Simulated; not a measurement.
Entries from a set of simulations; values are calculated unless marked as measured.

```xyz
16
Lattice="2.848 0.000 0.000 -2.848 2.848 0.000 0.000 0.000 30.098" Properties=species:S:1:pos:R:3 subject="Bands by layer and vacuum level of the (100) face of rock-salt LiF (16-atom slab)" method="DFT, PBEsol, plane-wave PAW, scalar-relativistic; PAW set soft_1" program="unnamed code" settings_of_one_run="cutoff 420 eV, 12×12×1 k-mesh, Fermi-Dirac occupations, smearing width 0.02 eV, photon energies (21.2, 150, 250, 1486.7, 5950) eV, gaussian fwhm 0.1 eV, lorentzian fwhm at zero 0.1 eV, lorentzian slope 0.05 eV per eV, sample temperature 20 K, light unpolarised, analyser angle 54.7 deg from the beam (unpolarised) or the polarisation (linear), emission gaussian fwhm 0.8 eV, DOS method Gaussian, spectral half width 0.2 eV, supercell matrix ([1, 0, 0], [0, 1, 0], [0, 0, 1]), primitive lattice ([2.848226, 0.0, 0.0], [-2.848226, 2.848226, 0.0], [0.0, 0.0, 30.098]) Å, paw, PAW set soft 1" cost="2 runs, 28 s in all on 4 threads of Arm Neoverse V2, shared host (the runs of this entry)" notes="The program’s warnings: xc potential rough in thin density. The affinity uses the Kohn–Sham gap, which is too small, so the true affinity is lower and the true ionisation potential usually higher." ionisation_potential="7.68 eV" electron_affinity_kohn_sham="0.70 eV" states_held_at_the_top="0.00 eV at (0,½) (50 % on each face); -0.40 eV at (½,0) (50 % on each face); -0.43 eV at (0,½) (50 % on each face)"
F     1.424    1.424   22.067
Li    0.000    2.848   22.002
F     0.000    2.848   20.048
Li    1.424    1.424   20.061
F     1.424    1.424   18.055
Li    0.000    2.848   18.052
F     0.000    2.848   16.056
Li    1.424    1.424   16.056
F     1.424    1.424   14.042
Li    0.000    2.848   14.042
F     0.000    2.848   12.043
Li    1.424    1.424   12.046
F     1.424    1.424   10.050
Li    0.000    2.848   10.037
F     0.000    2.848    8.031
Li    1.424    1.424    8.096
```

[Logs are printed without paths, hosts, clocks, repeated set-up lines and the standing remarks that a program may print on its own settings, such as how far it seeks lower states.]

[Hosts, paths, dates, database ids (printed as entryN), source tags and the programs' standing remarks are cut or masked in the printed files.]

[Maps of the electrostatic potential energy from the program leave out the sawtooth potential of an applied field or a dipole correction, so their vacuum need not be flat; work functions include it.]
